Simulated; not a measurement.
**CdMoO4 (I4_1/a): band gap by G0W0 on LDA**

Wanted: the gap of CdMoO4 (I4_1/a) with a many-body correction, and the time that it takes.

Program: an electronic-structure code. Level of theory: LDA, then G0W0 on it, plane waves, PAW. Results are calculated unless marked as measured.

## 1. Set-up

Symmetry: I4_1/a, No. 88, tetragonal system. Conventional cell: a = 5.156 Å, b = 5.156 Å, c = 11.196 Å, α = 90.00°, β = 90.00°, γ = 90.00°. Nearest to Cd lie 8 O at 2.40 to 2.41 Å. Nearest to Mo lie 4 O at 1.78 Å. Nearest to O lie 1 Mo at 1.78 Å and 2 Cd at 2.40 to 2.41 Å. Farther neighbours and most contacts between anions are not listed.

Geometry: measured cell, ions relaxed with LDA. The runs that relaxed it are not among those shown. The default PAW set here is soft_2. Its files were made with PBE.

## 2. Bands along the symmetry lines

Levels along a band path and on the mesh show where this functional puts the band edges.

This step: DFT, LDA, plane waves, PAW.

input.yaml

```yaml
crystal:
  lattice:
    - [-2.578, 2.578, 5.598]
    - [2.578, -2.578, 5.598]
    - [2.578, 2.578, -5.598]
  atoms:
    - { symbol: Cd, position: [0.75, 0.25, 0.5] }
    - { symbol: Cd, position: [0.0, 0.0, 0.0] }
    - { symbol: Mo, position: [0.25, 0.75, 0.5] }
    - { symbol: Mo, position: [0.5, 0.5, 0.0] }
    - { symbol: O, position: [0.0069584136, 0.907320453, 0.5872757431] }
    - { symbol: O, position: [0.657320453, 0.57004471, 0.4003620394] }
    - { symbol: O, position: [0.32004471, 0.4196826705, 0.4127242569] }
    - { symbol: O, position: [0.1696826705, 0.2569584136, 0.5996379606] }
    - { symbol: O, position: [0.7430415864, 0.342679547, 0.9127242569] }
    - { symbol: O, position: [0.092679547, 0.67995529, 0.0996379606] }
    - { symbol: O, position: [0.42995529, 0.8303173295, 0.0872757431] }
    - { symbol: O, position: [0.5803173295, 0.9930415864, 0.9003620394] }
kpoints:
  mp_grid: { grid: [6, 6, 6] }
  band_path:
    path:
      - [[0.0, 0.0, 0.0], [0.0, 0.0, 0.5], [0.25, 0.25, 0.25], [0.0, 0.5, 0.0], [0.0, 0.0, 0.0], [0.5, 0.5, -0.5], [0.30302004, 0.69697996, -0.30302004]]
      - [[-0.30302004, 0.30302004, 0.30302004], [0.0, 0.0, 0.0]]
      - [[0.0, 0.0, 0.5], [-0.10604008, 0.10604008, 0.5]]
      - [[0.5, 0.5, -0.10604008], [0.5, 0.5, -0.5]]
    npoints: 10
hamiltonian:
  xc: lda
scf:
  occupations: { method: fermi_dirac, width: 0.02 }
  n_extra_bands: 8
output:
  eigenvalues: true
  write_density: true
  write_potential: true
  elf: true
  volumetric_format: npy
```

Started as:

```sh
> dft run input.yaml --threads 3 --pin off --max-ram 92160MiB --backend cuda --events-out ev --progress --plain --runs-dir out --devices 1 --max-vram 13GiB
```

Numbers of over 12 decimals in the logs are rounded to 6 here.

Log:

```text
scf.n_extra_bands = 8 over 58 filled bands (N_el = 116.0): the run solves 66 bands
GPUs: using 1 of 1 available (devices: 1).
Engine: dft, x86_64-unknown-linux-gnu
Pseudopotentials: kind: paw
Pseudopotential: Cd, paw, valence charge 20, recommended cutoff 420 eV (normal), Cd.paw
Pseudopotential: Mo, paw, valence charge 14, recommended cutoff 420 eV (normal), Mo.paw
Pseudopotential: O, paw, valence charge 6, recommended cutoff 420 eV (normal), O.paw
Functional definition: SPW92
  exchange = slater_x
  correlation = pw_c
device memory: the entry about to start is reckoned to put 5.6 GiB on a device that reports 66.2 GiB free (of which the cap on the GPU budget leaves the run 13.0 GiB)
GPU FFT provider: cuFFT
GPU libraries: cuBLAS 13.8.2, cuFFT 12.4.0, cuSOLVER 12.3.4
Crystal: 12 atoms, lattice volume = 148.819 Å³
Basis set: ecut = 420 eV, 2899 PW (Γ)
Bands: 66, of which v1, the nominal top of the filled ones, is band 58 counted from 1 (57 counted from 0)
Symmetry: 8 space group operations
Space group: I41/a (ITA 88), of the structure as read, at distance tolerance 5.3e-5 Å
k-points: 36 of 216
Non-local potential: Cd, projectors of the file, l = 0: 3, l = 1: 2, l = 2: 2, l = 3: 1
Non-local potential: Mo, projectors of the file, l = 0: 3, l = 1: 2, l = 2: 2, l = 3: 1
Non-local potential: O, projectors of the file, l = 0: 2, l = 1: 2, l = 2: 1
PAW form: soft (Blöchl's): semilocal exchange-correlation on the pseudo side does not see the compensation charge
PAW frozen core: Cd, regenerated for the run's functional, and the local potential with it (the file was generated under x = pbe(κ = 0.804, μ = 0.219515), c = pbe(β = 0.066725))
PAW frozen core: Mo, regenerated for the run's functional, and the local potential with it (the file was generated under x = pbe(κ = 0.804, μ = 0.219515), c = pbe(β = 0.066725))
PAW frozen core: O, regenerated for the run's functional, and the local potential with it (the file was generated under x = pbe(κ = 0.804, μ = 0.219515), c = pbe(β = 0.066725))
PAW one-centre angular grid: Cd, 590 points (default); XC on 64 Gauss nodes
PAW one-centre angular grid: Mo, 590 points (default); XC on 64 Gauss nodes
PAW one-centre angular grid: O, 110 points (default); XC on 64 Gauss nodes
Initial density: superposition of atomic densities (neutral atoms: chi_scale 0, normalization atom), corrected by the library's trained network
Initial wavefunctions: pseudopotential atomic-orbital guess
GPU buffer pool allocated for 91125 grid points (all kernels)
GPU transforms: local potential and band sums: pruned to the plane-wave sphere, on 45×45×45
Functional: x = slater, c = lda
SCF iter   1: F=—  HF=-30364.172616 eV  |F-HF|=—  |Δ(HF+E_count)|=         —  Δρ=1.84e-2  dr2=4.24e-1  ethr=1.77e-3  ⟨swp⟩=6.6  Hψ=8892  notcnv=0
preconditioner: auto → Resta (q_TF=auto, 2.617 Å⁻¹)  ε∞=8.3  [insulator: Δε(μ)=2.146 eV  Ē_g=10.338 eV  σ=0.020 eV  W_gap=1.00  n_scr=36 (ndim 8)  ℏωp=27.9 eV  f_vac=0.048  D(μ)=0.00/eV (n_scr^D=0)  ε∞_Penn≈8.3]
SCF iter   2: F=—  HF=-30364.077686 eV  |F-HF|=—  |Δ(HF+E_count)|=   9.49e-2  Δρ=6.70e-3  dr2=7.87e-2  ethr=3.65e-4  ⟨swp⟩=2.2  Hψ=4188  notcnv=0  defer=129
SCF iter   3: F=—  HF=-30364.064425 eV  |F-HF|=—  |Δ(HF+E_count)|=   1.33e-2  Δρ=3.16e-3  dr2=1.36e-2  ethr=6.78e-5  ⟨swp⟩=2.0  Hψ=3371  notcnv=0  defer=129
SCF iter   4: F=—  HF=-30364.061254 eV  |F-HF|=—  |Δ(HF+E_count)|=   3.17e-3  Δρ=1.19e-3  dr2=2.07e-3  ethr=1.17e-5  ⟨swp⟩=2.0  Hψ=3297  notcnv=0  defer=129
SCF iter   5: F=—  HF=-30364.061033 eV  |F-HF|=—  |Δ(HF+E_count)|=   2.21e-4  Δρ=2.20e-4  dr2=8.89e-5  ethr=1.78e-6  ⟨swp⟩=2.0  Hψ=3276  notcnv=0  defer=129
SCF iter   6: F=—  HF=-30364.061478 eV  |F-HF|=—  |Δ(HF+E_count)|=   4.44e-4  Δρ=6.22e-5  dr2=5.36e-6  ethr=7.67e-8  ⟨swp⟩=2.0  Hψ=3329  notcnv=0  defer=129
SCF iter   7: F=—  HF=-30364.061480 eV  |F-HF|=—  |Δ(HF+E_count)|=   2.14e-6  Δρ=1.21e-5  dr2=2.85e-7  ethr=4.62e-9  ⟨swp⟩=2.0  Hψ=3758  notcnv=0  defer=129
SCF iter   8: F=-30364.061480 eV  HF=-30364.061480 eV  |F-HF|=3.73e-9  |Δ(HF+E_count)|=   5.63e-8  Δρ=2.83e-6  dr2=1.49e-8  ethr=8.62e-11  ⟨swp⟩=7.1  Hψ=6064  notcnv=0
SCF 1 converged in 8 iterations: F = -30364.061480 eV  dr2 = 1.49e-8
  greatest PAW one-centre occupation: 1.000 electrons in one spin orbital (limit 2), on the Cd atom at site 1 (counted from 0), in its partial waves of l = 0
device memory: the entry about to start is reckoned to put 4.2 GiB on a device that reports 48.7 GiB free (of which the cap on the GPU budget leaves the run 13.0 GiB)
NSCF: frozen V_eff on 94 k-points
SCF converged after 8 iterations
Free energy (F): -30364.061480 eV
Harris-Foulkes:  -30364.061480 eV  (|F-HF|=3.73e-9)
Internal energy: -30364.061480 eV  (E = F + TS)
E sigma→0 (E₀):  -30364.061480 eV
Fermi energy:    9.676785 eV
--- Per-component energies (eV) ---
  E_band       = -1298.426056
  E_kinetic    = 3271.509534
  E_local      = -11398.085928  (includes V_loc(G=0)·N_el)
  E_nonlocal   = 778.289621
  E_hartree    = 4679.465500
  E_xc         = -1286.077226
  E_vxc        = -1633.084516  (∫ρ·V_xc dr)
  E_paw        = -15252.220466  (= ΣΔE_a)
  E_vpaw       = -1676.004406  (= ΣTr[D̂ρ^β])
  E_aug_tail   = 0.020001  (compensation charges beyond the density's cutoff)
  E_ewald      = -11160.216658
  E_core_change = 3.254142  (= ΣΔE_core)
  E_smearing   = -0.000000  (= −TS)
  E_closure    = 0.000000  (closes the sum)
  Σ components = -30364.061480   (vs F -30364.061480, Δ=0.00e0)
--- Band table (eV; the first three rows and the last of 36) ---
  k-point 0: bands = [... 54 lower, 7.9366, 8.2674, 8.5057, 8.5057, 10.8534, 12.1239, 12.3906, 12.5476, ... 4 higher]
  k-point 1: bands = [... 54 lower, 8.0446, 8.1360, 8.2344, 8.5081, 11.2260, 12.2104, 12.3778, 12.5068, ... 4 higher]
  k-point 2: bands = [... 54 lower, 7.8334, 7.9965, 8.0182, 8.3103, 11.9045, 12.3953, 12.4109, 12.6000, ... 4 higher]
  k-point 35: bands = [... 54 lower, 8.2746, 8.2746, 8.4010, 8.4010, 11.0668, 11.0668, 12.5044, 12.5044, ... 4 higher]
```

Run time: 17 s. Hardware: 1 × NVIDIA H100 80GB HBM3 (shared by 6 runs) with 3 threads of AMD EPYC 7R13 (Zen 3), shared host; peak memory 1 GiB.

This step gave:

- filled bands: 58
- gap: 2.290 eV
- valence top at: k = (0.000, 0.000, 0.100)
- conduction bottom at: k = (0.250, 0.250, -0.250)
- least direct gap: 2.341 eV

Over mesh and path the gap is 2.290 eV, from k = (0.000, 0.000, 0.100) to k = (0.250, 0.250, -0.250). The least direct gap found is 2.341 eV, at k = (0.150, 0.150, -0.150). On the 6×6×6 mesh alone the same run gives 2.310 eV, so that mesh misses an edge of LDA: 2.310 − 2.290 = +0.020 eV.

Electronic bands along the path, in eV, zero at the top of the highest nominally filled band:

```csv
point,band 55,band 56,band 57,band 58,band 59,band 60,band 61,band 62
Γ,-0.58,-0.25,-0.01,-0.01,2.34,3.61,3.88,4.03
halfway,-0.57,-0.47,-0.46,-0.07,3.06,3.79,3.90,3.98
X,-0.58,-0.58,-0.53,-0.53,3.83,3.83,4.01,4.01
halfway,-0.62,-0.62,-0.54,-0.54,3.83,3.83,4.00,4.00
P,-0.67,-0.67,-0.54,-0.54,3.83,3.83,3.99,3.99
halfway,-0.74,-0.53,-0.46,-0.25,3.50,3.74,3.89,3.96
N,-0.65,-0.54,-0.37,-0.20,3.37,3.54,3.71,3.84
halfway,-0.64,-0.29,-0.19,-0.09,2.75,3.59,3.80,4.02
Γ,-0.58,-0.25,-0.01,-0.01,2.34,3.61,3.88,4.03
halfway,-0.45,-0.12,-0.07,-0.07,2.29,3.31,3.78,4.06
M,-0.24,-0.24,-0.11,-0.11,2.55,2.55,3.99,3.99
halfway,-0.32,-0.28,-0.17,-0.02,2.77,2.83,3.94,3.97
S,-0.52,-0.49,-0.25,-0.15,3.22,3.34,3.83,3.86
jump to S0,-0.52,-0.49,-0.25,-0.15,3.22,3.34,3.83,3.86
halfway,-0.45,-0.39,-0.28,-0.12,2.91,3.68,3.73,4.00
Γ,-0.58,-0.25,-0.01,-0.01,2.34,3.61,3.88,4.03
jump to X,-0.58,-0.58,-0.53,-0.53,3.83,3.83,4.01,4.01
halfway,-0.67,-0.56,-0.53,-0.43,3.75,3.87,3.96,4.02
R,-0.79,-0.49,-0.48,-0.35,3.64,3.84,3.89,4.01
jump to G,-0.79,-0.49,-0.48,-0.35,3.64,3.84,3.89,4.01
halfway,-0.44,-0.25,-0.17,-0.11,2.93,3.12,3.91,3.99
M,-0.24,-0.24,-0.11,-0.11,2.55,2.55,3.99,3.99
```

ELF in the ac plane of the conventional cell at fractional y = 0.000, with atoms of Cd and Mo within 0.2 Å of it. It is the smooth field of the valence electrons, not physical close to the nuclei.

Ten even steps from '0' (0.01) to '9' (0.81), each cell a mean:
```
86310000000257
43100000000124
10000000000001
00000112100000
00001356420000
00002589731000
00002578631000
00111244311100
02454111135531
23688410268742
75477410267547
68433200133377
78410000001278
64210000000135
11100100110111
00001122111000
00001477621000
00112776841100
01453687744530
03786355458851
02577411267630
21133210133211
64200000000135
97310000000258
```
Columns run along a (5.2 Å), rows up along c (11.2 Å), edges of the conventional cell, whose origin can differ from the input's. Atoms in or near the plane, at fractional coordinates: Cd at (0.50, 0.75), Cd at (0.00, 0.00), Mo at (0.50, 0.25), Mo at (0.00, 0.50).

Valence density in the ac plane of the conventional cell at fractional y = 0.000, with atoms of Cd and Mo within 0.2 Å of it. It is the smooth field of the valence electrons, not physical close to the nuclei.

Ten steps, logarithmic in the rise over the least value, from '_' (0 e/Å³) to '@' (21 e/Å³), each cell a mean:
```
@@##==..______________::**%%
++==..________________..--++
....______________________..
__________..::::..__________
________..==**##++::________
________::**@@@@%%==..______
________::**%%@@##==..______
________..--++++==::..______
__........................__
::::::--::..____..::::::::::
**++--::::..______..::--==++
##**==::..__________..--++##
##**--..____________..::++##
==--::..______________..--==
......________________......
________....::::....________
________..==++**++::..______
______..::++####**==..______
____..::--++####**==::..____
____::::----======----::..__
__....::::........::::::..__
::........________........::
##++::..______________..==**
@@%%==..______________::**@@
```
Columns run along a (5.2 Å), rows up along c (11.2 Å), edges of the conventional cell, whose origin can differ from the input's. Atoms in or near the plane, at fractional coordinates: Cd at (0.50, 0.75), Cd at (0.00, 0.00), Mo at (0.50, 0.25), Mo at (0.00, 0.50).

(Part 1 of 3 ends here.)

[Paths, hosts, dates, memory and timing lines, banners, echoed tables and standing remarks are left out of the program output.]

[Logs are printed without paths, hosts, clocks, repeated set-up lines and the standing remarks that a program may print on its own settings, such as how far it seeks lower states.]

[Runs of the session that timed out or met a known fault of the program may be left out.]

[Cells called generated may have been cut or substituted from an entry of the Crystallography Open Database or the Materials Project.]

[Hosts, paths, dates, database ids (printed as entryN), source tags and the programs' standing remarks are cut or masked in the printed files.]

[Where an RPA ε∞ is given, it is that of the G0W0 mesh and is not shown converged in it. Names of k-points follow the symmetry that the program found, which can be lower than the space group named. Band edges on a path are those of the sampled points; other points can move an edge, and change direct to indirect where valleys lie close.]

[Hybrid gaps are those of their k-mesh and are not shown converged in it.]
